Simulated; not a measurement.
## Bands by layer and vacuum level of the (001) face of hcp Mg (6-atom slab)

Wanted: the bands by layer, the work function or ionisation potential, and valence spectra of the (001) face of hcp Mg (6-atom slab).

From the literature, measured:
- Work function, clean Mg(0001) work function: 3.84 eV (clean Mg surface, quoted literature value; literature value quoted for comparison; surface orientation of the measured sample not stated explicitly). Quoted in “O adsorption and incipient oxidation of the Mg(0001) surface”, 2003, arxiv:cond-mat/0307038.
- Relaxation, expansion of first interlayer distance relative to bulk spacing: 1.7 % (clean Mg(0001), quoted literature value; literature value quoted for comparison; temperature not stated). Quoted in “O adsorption and incipient oxidation of the Mg(0001) surface”, 2003, arxiv:cond-mat/0307038.

Method: DFT, PBEsol, plane-wave PAW, scalar-relativistic; PAW set soft_1.

Report form: the programs' logs are mostly left out.

### 1. Set-up

The structure is hexagonal, space group P6_3/mmc (No. 194). Conventional cell: a = 3.209 Å, b = 3.209 Å, c = 5.210 Å, α = 90.00°, β = 90.00°, γ = 120.00°. Mg has 12 Mg at 3.20 to 3.21 Å nearest.

### 2. The crystal that the slab is cut from

The crystal itself, as given and without relaxation, is the reference for what the surface changes.

File input.yaml:

```yaml
crystal:
  lattice:
    - [3.2093, 0.0, 0.0]
    - [-1.60465, 2.7793353284, 0.0]
    - [0.0, 0.0, 5.2103]
  atoms:
    - { symbol: Mg, position: [0.6666666667, 0.3333333333, 0.75] }
    - { symbol: Mg, position: [0.3333333333, 0.6666666667, 0.25] }
kpoints:
  mp_grid: { grid: [18, 18, 8] }
scf:
  occupations: { method: fermi_dirac, width: 0.05 }
  n_extra_bands: 12
hamiltonian:
  xc: pbesol
  pseudopotentials: { kind: paw, paw: { folder: soft_1 }, xc_functional: pbe }
output:
  forces: true
  stress: true
  dos:
    projected: true
    de: 0.05
    e_range: [-30, 12]
    nscf_kmesh: { grid: [18, 18, 12] }
```

The run is started by

```bash
> dft run input.yaml --threads 4 --pin off --max-ram 14336MiB --backend cpu --events-out ev --progress --plain --runs-dir out
```

It took 9.8 s on 4 threads of Intel Xeon at 2.50GHz (Skylake/Cascade Lake), shared host; peak memory 0.44 GiB; 30 s of CPU time.

Numbers from this step:

| Property | Result |
| --- | --- |
| free energy | -3824.1030 eV |
| energy at zero smearing | -3824.0993 eV |
| smearing term TS | 0.007492 eV |
| Fermi energy | 5.468 eV |
| symmetry operations | 24 |
| pressure | -1.136 GPa |
| zero of energy | Fermi level |
| share of occupied states in no projected shell | 0.2742 of the occupied states in the window |
| DOS at the Fermi level | 0.7794 states/eV/cell |

Recipe: projected DOS times atomic cross section and asymmetry factor (unpolarised light, 54.7° from the beam), occupied states only, Fermi edge at 20 K, a Lorentzian width of 0.2 eV growing by 0.08 eV per eV of binding energy, and a resolution of 0.45 eV. Curves are cut 10 eV under the photon energy, above any shell that the free atom's threshold puts out of reach, or at the lower edge of the window: 8.3 eV at 21.2 eV, 8.3 eV at 40.8 eV, 8.3 eV at 250 eV, 8.3 eV at 1486.7 eV and 8.3 eV at 9251.7 eV. Matrix elements of the solid and inelastic losses aren't modelled, nor non-dipole terms, which matter above 3 keV.

Share of each shell in the spectrum's area (%), by photon energy:

```tsv
shell	21.2 eV	40.8 eV	250 eV	1486.7 eV	9251.7 eV
Mg 3s	89.3	82.7	88.8	97.4	99.5
Mg 3p*	10.7	17.3	11.2	2.6	0.5
```

At the Fermi level the DOS is 0.78 states/eV a cell.

### 3. Relaxation

System of this step: Mg. The cell holds 6 atoms: 6 Mg. Cell: a = 3.209 Å, b = 3.209 Å, c = 29.026 Å, α = 90.0°, β = 90.0°, γ = 120.0°. It derives from Mg. How the cell was made: stoichiometric; both faces alike. Regions: L1, 1 atom (1 Mg); L2, 1 atom (1 Mg); L3, 1 atom (1 Mg); rest, 3 atoms (3 Mg). Vacuum lies along c.

The cut or typed positions aren't at rest, and spectra shift with geometry, so the relaxation comes first. 2 atoms are held to stand for the bulk.

File input.yaml:

```yaml
crystal:
  lattice:
    - [3.2093, 0.0, 0.0]
    - [-1.60465, 2.7793353284, 0.0]
    - [0.0, 0.0, 29.02575]
  atoms:
    - { symbol: Mg, position: [0.333333333, 0.666666667, 0.72438266] }
    - { symbol: Mg, position: [0.666666667, 0.333333333, 0.634629596] }
    - { symbol: Mg, position: [0.333333333, 0.666666667, 0.544876532] }
    - { symbol: Mg, position: [0.666666667, 0.333333333, 0.455123468] }
    - { symbol: Mg, position: [0.333333333, 0.666666667, 0.365370404] }
    - { symbol: Mg, position: [0.666666667, 0.333333333, 0.27561734] }
kpoints:
  mp_grid: { grid: [12, 12, 1] }
scf:
  occupations: { method: fermi_dirac, width: 0.05 }
  n_extra_bands: 8
hamiltonian:
  xc: pbesol
  pseudopotentials: { kind: paw, paw: { folder: soft_1 }, xc_functional: pbe }
output:
  forces: true
  write_potential: true
  volumetric_format: []
relax:
  f_tol: 0.03
  max_steps: 45
  constraints: [{ sites: [2, 3] }]
```

Run time: 12 s. Hardware: 4 threads; peak memory 0.62 GiB.

Relaxation path:

```tsv
step	energy less that of the first step (eV)	largest force component (eV/Å)
1	0.0000	0.0671
2	-0.0060	0.0140
```

The run keeps the 12 symmetry operations that it works with, so distortions that break them were not tested.

The atoms that moved most (Å):

```tsv
atom	dx	dy	dz	length
Mg1	0.000	0.000	-0.063	0.063
Mg6	0.000	0.000	0.063	0.063
Mg2	0.000	0.000	-0.056	0.056
Mg5	0.000	0.000	0.056	0.056
```

Final coordinates:

```cif
data_structure
_symmetry_space_group_name_H-M 'P 1'
_symmetry_Int_Tables_number 1
_cell_length_a 3.2093
_cell_length_b 3.2093
_cell_length_c 29.0257
_cell_angle_alpha 90.000
_cell_angle_beta 90.000
_cell_angle_gamma 120.000
_cell_volume 258.90
loop_
_atom_site_label
_atom_site_type_symbol
_atom_site_fract_x
_atom_site_fract_y
_atom_site_fract_z
_atom_site_occupancy
Mg1 Mg 0.33333 0.66667 0.72221 1
Mg2 Mg 0.66667 0.33333 0.63270 1
Mg3 Mg 0.33333 0.66667 0.54488 1
Mg4 Mg 0.66667 0.33333 0.45512 1
Mg5 Mg 0.33333 0.66667 0.36730 1
Mg6 Mg 0.66667 0.33333 0.27779 1
```

This step gave:

```yaml
free_energy: -11471.6002 eV
energy_at_zero_smearing: -11471.5851 eV
smearing_term_ts: 0.03023 eV
fermi_energy: 1.236 eV
symmetry_operations: 12
work_function_upper_face: 3.768 eV
work_function_lower_face: 3.768 eV
```

The relaxation ends 1.0 meV an atom lower, with a largest force component of 0.014 eV/Å on the free atoms.

### 4. Bands by layer

This is the main run. States are solved along the surface zone's path and weighed by where they lie along the normal, since photoemission sees the top layers.

File input.yaml:

```yaml
crystal:
  lattice:
    - [3.2093, 0.0, 0.0]
    - [-1.60465, 2.7793353284, 0.0]
    - [0.0, 0.0, 29.02575]
  atoms:
    - { symbol: Mg, position: [0.3333333333, 0.6666666667, 0.7222076454] }
    - { symbol: Mg, position: [0.6666666667, 0.3333333333, 0.6326962807] }
    - { symbol: Mg, position: [0.3333333333, 0.6666666667, 0.544876532] }
    - { symbol: Mg, position: [0.6666666667, 0.3333333333, 0.455123468] }
    - { symbol: Mg, position: [0.3333333333, 0.6666666667, 0.3673037193] }
    - { symbol: Mg, position: [0.6666666667, 0.3333333333, 0.2777923546] }
kpoints:
  mp_grid: { grid: [12, 12, 1] }
scf:
  occupations: { method: fermi_dirac, width: 0.05 }
  n_extra_bands: 9
hamiltonian:
  xc: pbesol
  pseudopotentials: { kind: paw, paw: { folder: soft_1 }, xc_functional: pbe }
output:
  forces: true
  write_potential: true
  volumetric_format: []
  dos:
    projected: true
    de: 0.05
    e_range: [-30, 12]
    method: { smearing: { sigma: 0.15, scheme: gaussian } }
  eigenstates:
    kpoints:
      - [0.33333333, 0.33333333, 0.0]
      - [0.31666667, 0.31666667, 0.0]
      - [0.3, 0.3, 0.0]
      - [0.28333333, 0.28333333, 0.0]
      - [0.26666667, 0.26666667, 0.0]
      - [0.25, 0.25, 0.0]
      # [... 40 more points ...]
      - [0.36666667, 0.26666667, 0.0]
      - [0.35, 0.3, 0.0]
    e_range: [-8.0, 4.0]
    unfold:
      supercell_matrix: [[1, 0, 0], [0, 1, 0], [0, 0, 1]]
      layers:
        axis: 3
        edges: [0.139984, 0.322548, 0.455244, 0.544756, 0.677451, 0.860016]
```

The job ended after 16 s (4 threads; peak memory 0.68 GiB).

This step gave:

```
Fermi energy                                   : 1.235 eV
share of occupied states in no projected shell : 0.2689 of the occupied states in the window
DOS at the Fermi level                         : 3.549 states/eV/cell
```

A(k,E), total over k along the path and E. Zero: Fermi level.

Ten even steps from '0' (0.01 eV⁻¹) to '9' (5.23 eV⁻¹), each cell a mean:
```
444762001211111210032223444355
646841210012221100233332212355
356520021000000012114432124633
355211001210001210014434443364
775211100012221100122332223557
983111110000000001212344443259
942211112100000011021332223569
332110211221112211211254555674
132211021011111012112145567631
023211101210001220021236764100
003221110122222101212233211000
001322111000000012122231000000
000222211211011211122310000000
000132121112221112123200000000
000023212110001121222000000000
000002321222222212231000000000
000000332211111222310000000000
000000133222222233100000000000
000000002332223331000000000000
000000000133333200000000000000
000000000001110000000000000000
000000000000000000000000000000
```
Columns: k along the path (Å⁻¹) from 0 to 3.09; rows upwards: E (eV) from -7.7 to 2.65.

A(k,E), top over k along the path and E. Zero: Fermi level.

Ten even steps from '0' (0.00 eV⁻¹) to '9' (0.89 eV⁻¹), each cell a mean:
```
456852102321112331133235664355
657831210123332101233443222356
467320122100100012114542234634
563212002321111221014534543375
963222200123332100121343234659
863121220000000001212245664368
532212122100000122121233334765
123121211232222311211246676541
022211121112221112112245554310
012222102211111221121234432000
001221210123332101212221100000
000222122100100012122210000000
000122212221111221223200000000
000022231122222112232100000000
000002323211111232321000000000
000001232233333223210000000000
000000123322222232200000000000
000000012233333221000000000000
000000001222222210000000000000
000000000011211000000000000000
000000000000000000000000000000
000000000000000000000000000000
```
Columns: k along the path (Å⁻¹) from 0 to 3.09; rows upwards: E (eV) from -7.7 to 2.65.

A(k,E), middle over k along the path and E. Zero: Fermi level.

Values in eV⁻¹, 12 rows by 16 columns, each cell a mean:
```
0.41 0.49 0.43 0.12 0.05 0.07 0.07 0.07 0.07 0.07 0.27 0.22 0.20 0.21 0.33 0.54
0.38 0.50 0.18 0.08 0.13 0.06 0.04 0.05 0.10 0.13 0.22 0.28 0.29 0.36 0.44 0.29
0.55 0.43 0.12 0.10 0.05 0.12 0.14 0.14 0.08 0.06 0.13 0.32 0.28 0.23 0.27 0.57
0.74 0.18 0.12 0.09 0.11 0.05 0.04 0.04 0.09 0.10 0.11 0.29 0.26 0.27 0.42 0.71
0.26 0.19 0.16 0.09 0.09 0.10 0.11 0.11 0.08 0.10 0.13 0.21 0.48 0.48 0.57 0.34
0.08 0.26 0.13 0.17 0.08 0.11 0.10 0.11 0.10 0.12 0.15 0.20 0.46 0.49 0.18 0.04
0.02 0.19 0.22 0.11 0.18 0.11 0.07 0.08 0.16 0.15 0.14 0.26 0.11 0.05 0.03 0.02
0.01 0.04 0.25 0.20 0.10 0.14 0.18 0.17 0.10 0.13 0.24 0.18 0.02 0.02 0.01 0.01
0.01 0.01 0.12 0.25 0.22 0.12 0.10 0.10 0.16 0.24 0.24 0.04 0.01 0.01 0.01 0.01
0.00 0.01 0.02 0.17 0.24 0.25 0.24 0.25 0.23 0.26 0.06 0.01 0.01 0.01 0.01 0.00
0.00 0.00 0.01 0.02 0.16 0.28 0.27 0.28 0.24 0.06 0.01 0.01 0.00 0.00 0.00 0.00
0.00 0.00 0.00 0.01 0.02 0.05 0.09 0.07 0.03 0.01 0.01 0.00 0.00 0.00 0.00 0.00
```
Columns: k along the path (Å⁻¹) from 0 to 3.09; rows upwards: E (eV) from -7.7 to 2.65.

Peaks of A(k,E) at the labelled points: for each region the eleven nearest the zero at most, each over 6 % of that point's highest, and the highest may be left out; weight and spread sum the levels within three half widths or 0.3 eV, so near peaks share levels. Peaks of the spectral function, the first 40 of 57 rows:

```tsv
point	weight on	E (eV)	A (1/eV)	weight near the peak	rms spread of levels (eV)
K	total	-0.44	6.37	6	0.17
K	total	-0.16	6.647	8	0.341
K	total	0.42	5.554	6	0.285
K	total	1.28	2.414	1	0
K	total	1.88	3.898	3	0.211
K	total	2.32	2.717	5	0.427
K	top	-0.12	0.779	1.078	0.328
K	top	0.42	1.408	1.192	0.258
K	top	1.26	0.556	0.249	0
K	top	1.88	0.71	0.558	0.216
K	top	2.32	0.528	0.915	0.421
K	middle	-0.48	1.524	1.06	0.126
K	middle	0.44	0.952	0.722	0.252
K	middle	1.26	0.265	0.081	0
K	middle	1.9	0.559	0.458	0.22
K	middle	2.34	0.495	0.947	0.415
Γ	total	-6.72	2.015	2	0.198
Γ	total	-6.36	2.095	2	0.198
Γ	total	-5.68	1.886	1	0
Γ	total	-4.82	1.783	1	0
Γ	total	-3.66	1.719	1	0
Γ	total	-2.32	1.703	1	0
Γ	total	-1.12	1.691	1	0
Γ	total	0.6	1.674	1	0
Γ	total	2.06	1.71	1	0
Γ	top	-6.34	0.282	0.188	0.169
Γ	top	-5.68	0.408	0.227	0
Γ	top	-4.82	0.417	0.239	0
Γ	top	-3.66	0.348	0.201	0
Γ	top	-2.32	0.369	0.217	0
Γ	top	-1.12	0.389	0.231	0
Γ	top	0.6	0.408	0.244	0
Γ	top	2.06	0.473	0.281	0
Γ	middle	-6.74	0.497	0.319	0.101
Γ	middle	-5.68	0.436	0.256	0
Γ	middle	-4.82	0.149	0.069	0
Γ	middle	-3.66	0.353	0.212	0
Γ	middle	-2.32	0.188	0.107	0
Γ	middle	-1.12	0.208	0.123	0
Γ	middle	0.6	0.266	0.162	0
```

The DOS has structure finer than the step of the table below, so its rows give means over 0.5 eV, whole bins alone (the curve runs from -8.57 to 2.42 eV). Peaks (eV: height): total -3.08: 2.71, -1.98: 3.00, -1.18: 3.10, -0.07: 3.57, 1.02: 3.95, 1.43: 3.53, 1.93: 4.23; Mg 3s -4.67: 1.86, -3.88: 2.15, -3.08: 2.45, -2.67: 1.98, -1.98: 2.36, -1.57: 1.78, -1.18: 1.78; Mg 3p* -0.78: 1.92, -0.07: 2.58, 1.02: 2.89, 1.43: 2.87, 1.93: 3.32.

* holds the states left over by the projection beside any projected weight of its own. DOS against E, zero at the Fermi level; means over each step; values in states/eV/cell:

```tsv
E (eV)	total	Mg 3s	Mg 3p*
-7.5	0	0	0
-7.0	0.0336	0.0336	4.9e-5
-6.5	0.425	0.424	0.00104
-6.0	0.764	0.761	0.00363
-5.5	1.01	0.997	0.00966
-5.0	1.20	1.18	0.0187
-4.5	1.45	1.41	0.0385
-4.0	1.77	1.70	0.0755
-3.5	1.50	1.39	0.104
-3.0	2.22	1.99	0.230
-2.5	1.80	1.51	0.286
-2.0	2.49	1.95	0.538
-1.5	2.38	1.58	0.800
-1.0	2.86	1.34	1.52
-0.5	2.43	0.819	1.61
0.0	3.07	0.965	2.11
0.5	2.26	0.772	1.49
1.0	3.36	0.868	2.49
1.5	3.22	0.621	2.60
2.0	3.25	0.580	2.67
```

This run's widths, added to any smearing of the DOS itself: Gaussian 0.35 eV, Lorentzian 0.2 eV plus 0.08 an eV of depth. The intensity by binding energy, zero at the Fermi level; values in % of the maximum within 13 eV:

```tsv
binding energy (eV)	21.2 eV	150 eV	1486.7 eV	5414.7 eV	8047.8 eV
-1.0	3.63	3.81	3.25	3.17	3.15
-0.5	7.57	8.18	6.32	6.04	6.00
0.0	44.8	50.6	33.0	30.4	30.1
0.5	70.6	77.8	55.7	52.4	52.0
1.0	90.5	96.7	78.7	76.0	75.7
1.5	94.8	96.7	90.9	90.0	89.9
2.0	99.7	99.7	99.7	99.7	99.7
2.5	88.4	87.6	90.2	90.6	90.7
3.0	92.9	90.9	96.6	97.4	97.5
3.5	80.9	78.8	85.0	85.9	86.0
4.0	77.1	74.0	82.1	83.3	83.4
4.5	67.3	64.3	72.1	73.2	73.4
5.0	57.6	54.3	62.4	63.5	63.6
5.5	46.7	43.6	50.9	51.8	52.0
6.0	34.2	31.5	37.7	38.5	38.6
6.5	20.8	18.8	23.0	23.6	23.7
7.0	9.47	8.62	10.5	10.7	10.7
7.5	4.68	4.33	5.11	5.22	5.23
8.0	2.94	2.74	3.18	3.23	3.24
8.5	2.08	1.96	2.24	2.28	2.28
```

Maxima picked by a test of local sharpness, so broad peaks and shoulders can be missing; peaks within 0.45 eV of a curve's cut are left out. Valence peaks, by row:

```tsv
photon energy (eV)	binding energy (eV)	height (% of the maximum within 13 eV)	main shell	its share (%)
21.2	2.95	93.07	Mg 3s	95.88
21.2	2	100	Mg 3s	91.32
21.2	1.3	95.26	Mg 3s	83.12
150	2.95	91.14	Mg 3s	94.18
150	2	100	Mg 3s	88
150	1.2	99.29	Mg 3s	74.97
1487	3	96.8	Mg 3s	99.09
1487	2	100	Mg 3s	97.93
5415	3	97.63	Mg 3s	99.73
5415	2	100	Mg 3s	99.38
8048	3	97.74	Mg 3s	99.81
8048	2	100	Mg 3s	99.57
```

The planar mean, electrostatic potential oscillates, so the rows of the table below give means over windows of 2.54 Å about each position, cut where the curve ends. Its maxima inside the range that stand out by 2 % of the span (Å: eV): 9.4: 0.971, 11.9: 0.899, 14.5: 1.07, 17.1: 0.899, 19.6: 0.971. Its minima: 8.1: -13.3, 10.6: -13.3, 13.2: -13.5, 15.8: -13.5, 18.4: -13.3, 20.9: -13.3.

From the Fermi level. The planar mean, electrostatic potential by z; means over each step:

```tsv
z (Å)	planar mean, electrostatic potential (eV)
1.27	3.77
3.81	3.76
6.35	1.69
8.89	-4.62
11.43	-4.79
13.97	-4.61
16.51	-4.81
19.05	-4.66
21.59	-4.08
24.13	3.67
26.67	3.77
```

Shapes are the site's partial DOS without matrix elements, which overweights lines from ligand s bands. Intensity, Mg L2,3 against emission energy less the core level's binding energy, zero at the Fermi level; read off at these points:

```tsv
emission energy less the core level's binding energy (eV)	intensity, Mg L2,3 (% of the unpolarised maximum)
-8.57	1.36
-8.28	1.67
-8.07	1.96
-7.78	2.59
-7.47	3.72
-7.17	6.15
-6.97	9.22
-6.67	16.7
-6.38	26.3
-6.17	32.5
-5.88	41.3
-5.58	49.3
-5.38	54.2
-5.08	61.1
-4.78	68.2
-4.47	72.8
-4.28	76.1
-3.98	83.2
-3.67	84.0
-3.48	85.2
-3.17	94.7
-2.98	97.6
-2.88	96.6
-2.67	91.9
-2.38	90.4
-2.08	99.4
-1.98	99.8
-1.77	95.4
-1.57	90.7
-1.27	85.9
-0.97	73.5
-0.78	62.9
-0.47	49.0
-0.17	39.3
0.03	25.4
0.33	5.72
0.62	1.66
0.93	1.23
1.12	1.08
1.43	0.910
```

The broadened DOS, unweighted empty DOS by E, zero at the Fermi level; read off at these points:

```tsv
E (eV)	broadened DOS, unweighted empty DOS (states/eV/cell)
-0.93	2.8e-5
-0.82	2.1e-4
-0.72	0.00123
-0.62	0.00597
-0.53	0.0236
-0.42	0.0762
-0.33	0.202
-0.23	0.443
-0.12	0.809
-0.03	1.25
0.07	1.67
0.17	1.98
0.28	2.16
0.38	2.25
0.47	2.33
0.57	2.44
0.68	2.61
0.78	2.83
0.88	3.06
0.97	3.24
1.07	3.32
1.18	3.33
1.27	3.30
1.38	3.28
1.48	3.30
1.57	3.35
1.68	3.42
1.77	3.46
1.88	3.43
```

Recipe: projected DOS times atomic cross section and asymmetry factor (unpolarised light, 54.7° from the beam), occupied states only, Fermi edge at 77 K, a Lorentzian width of 0.2 eV growing by 0.08 eV per eV of binding energy, and a resolution of 0.35 eV. Each atom is damped by exp[−depth/(λ cos θ)], θ = 45° from the normal, λ from the universal curve. Curves are cut 10 eV under the photon energy, above any shell that the free atom's threshold puts out of reach, or at the lower edge of the window: 8.6 eV at 21.2 eV, 8.6 eV at 150 eV, 8.6 eV at 1486.7 eV, 8.6 eV at 5414.7 eV and 8.6 eV at 8047.8 eV. A star in tables and legends marks shells that hold the states left over by the projection (26.9 % of the filled ones), a stand-in for orbitals that the files don't project on. Matrix elements of the solid and inelastic losses aren't modelled, nor non-dipole terms, which matter above 3 keV.

How the area divides among the shells (%):

```tsv
shell	21.2 eV	150 eV	1486.7 eV	5414.7 eV	8047.8 eV
Mg 3s	89.6	85.5	97.5	99.2	99.5
Mg 3p*	10.4	14.5	2.5	0.8	0.5
```

Regions along c: top from 19.7 to 25.0 Å, middle from 13.2 to 15.8 Å. The middle region lies between layers and holds no atom.

States with weight above 0.08 nearest the zero at K of the zone, within the window kept, -6.7 to 2.7 eV (levels that the program groups as degenerate share a row):

```tsv
E (eV)	weight, total	weight, top	weight, middle
-0.48	1.00	0.05	0.29
-0.47	2.00	0.08	0.59
-0.14	2.00	0.20	0.15
-0.13	1.00	0.15	0.03
0.41	2.00	0.60	0.30
0.49	1.00	0.24	0.24
1.27	1.00	0.25	0.08
1.88	2.00	0.35	0.27
2.33	1.00	0.20	0.18
```

States with weight above 0.08 nearest the zero at Γ of the zone, within the window kept, -6.7 to 2.7 eV (levels that the program groups as degenerate share a row):

```tsv
E (eV)	weight, total	weight, top	weight, middle
-6.74	1.00	0.04	0.30
-6.34	1.00	0.14	0.02
-5.67	1.00	0.23	0.26
-4.81	1.00	0.24	0.07
-3.67	1.00	0.20	0.21
-2.31	1.00	0.22	0.11
-1.12	1.00	0.23	0.12
0.59	1.00	0.24	0.16
2.06	1.00	0.28	0.07
```

States with weight above 0.08 nearest the zero at M of the zone, within the window kept, -6.7 to 2.7 eV (levels that the program groups as degenerate share a row):

```tsv
E (eV)	weight, total	weight, top	weight, middle
-2.00	1.00	0.04	0.29
-1.99	1.00	0.04	0.30
-1.64	1.00	0.13	0.04
-1.61	1.00	0.13	0.04
-1.05	1.00	0.26	0.21
-1.00	1.00	0.25	0.22
-0.05	1.00	0.22	0.11
0.04	1.00	0.21	0.09
0.99	1.00	0.20	0.20
1.11	1.00	0.19	0.23
```

The largest force component on a free atom is 0.014 eV/Å, so the atoms are at rest for these settings too. At the Fermi level the DOS is 3.55 states/eV a cell.

[end of part 1 of 2]

[Logs are printed without paths, hosts, clocks, repeated set-up lines and the standing remarks that a program may print on its own settings, such as how far it seeks lower states.]

[Hosts, paths, dates, database ids (printed as entryN), source tags and the programs' standing remarks are cut or masked in the printed files.]

[Maps of the electrostatic potential energy from the program leave out the sawtooth potential of an applied field or a dipole correction, so their vacuum need not be flat; work functions include it.]
